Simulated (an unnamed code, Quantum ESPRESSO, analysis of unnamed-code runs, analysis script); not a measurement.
Entries from a set of simulations; values are calculated unless marked as measured.

### N_O in SnO2 (P4_2/mnm): levels and formation energies (Quantum ESPRESSO)

The cell holds 72 atoms: 24 Sn, 47 O and 1 N. Cell: a = 9.545 Å, b = 9.545 Å, c = 9.642 Å, α = 90.0°, β = 90.0°, γ = 90.0°. It derives from SnO2 (space group P4_2/mnm). Nearest the centre at fractional (0.403, 0.597, 0.500): N28 at 0.02 Å, Sn62 at 2.09 Å, Sn68 at 2.10 Å, Sn25 at 2.12 Å, O45 at 2.65 Å, O65 at 2.93 Å, O71 at 2.93 Å, O12 at 2.93 Å.

* method: Quantum ESPRESSO plane-wave DFT, PBEsol, GBRV 1.5 PBEsol potentials; relaxation of all atoms of a defect supercell (and 2 further levels or steps)
* program: Quantum ESPRESSO 7.5 and analysis script
* settings of one run: k points one point (1/4, 1/4, 1/4), cutoff 544.228 eV, 316 bands, valence O: 6.0, Sn: 14.0, N: 5.0 e, potential kinds O: us, Sn: us, N: us, pp set GBRV 1.5 PBEsol, ecut scale 0.9, cell from relaxed with Quantum ESPRESSO at this level in an earlier run
* cost: 2 runs, 8 min in all on 8 MPI ranks of Arm Neoverse V2, shared host (the runs of this entry)
* notes: The program’s warnings: SCF correction compared to forces is large and the system is metallic, specify occupations. Of the steps between neighbouring charges, (0/−1) (1.07 eV) lies outside the gap. Where such a step puts a carrier into a host band, it costs more at these k-points than at the band edge (no band-filling term is applied), and its value means little; where the carrier stays bound, the too small gap or a large relaxation puts the step outside. Limits: one k-point off the zone centre stands for the whole zone; the host was not tested for a distortion of lower energy; PBEsol makes the gap too small and tends to spread out bound carriers; spin–orbit coupling, which can matter with heavy atoms, is left out.
* gap of the host: 0.90 eV
* formation energy at charge 0, Fermi level at the valence top, the exchanged atoms from their elements: 4.54 eV

With Quantum ESPRESSO, N_O has no stable level inside the gap between charges −1 and 0 (the lowest state changes at (0/−1) 1.07 eV), in a gap of 0.90 eV. The largest correction, 0.153 eV at charge −1, is 0.174 eV from the point charge and -0.021 eV from the shift.

[Hosts, paths, dates, database ids (printed as entryN), source tags and the programs' standing remarks are cut or masked in the printed files.]
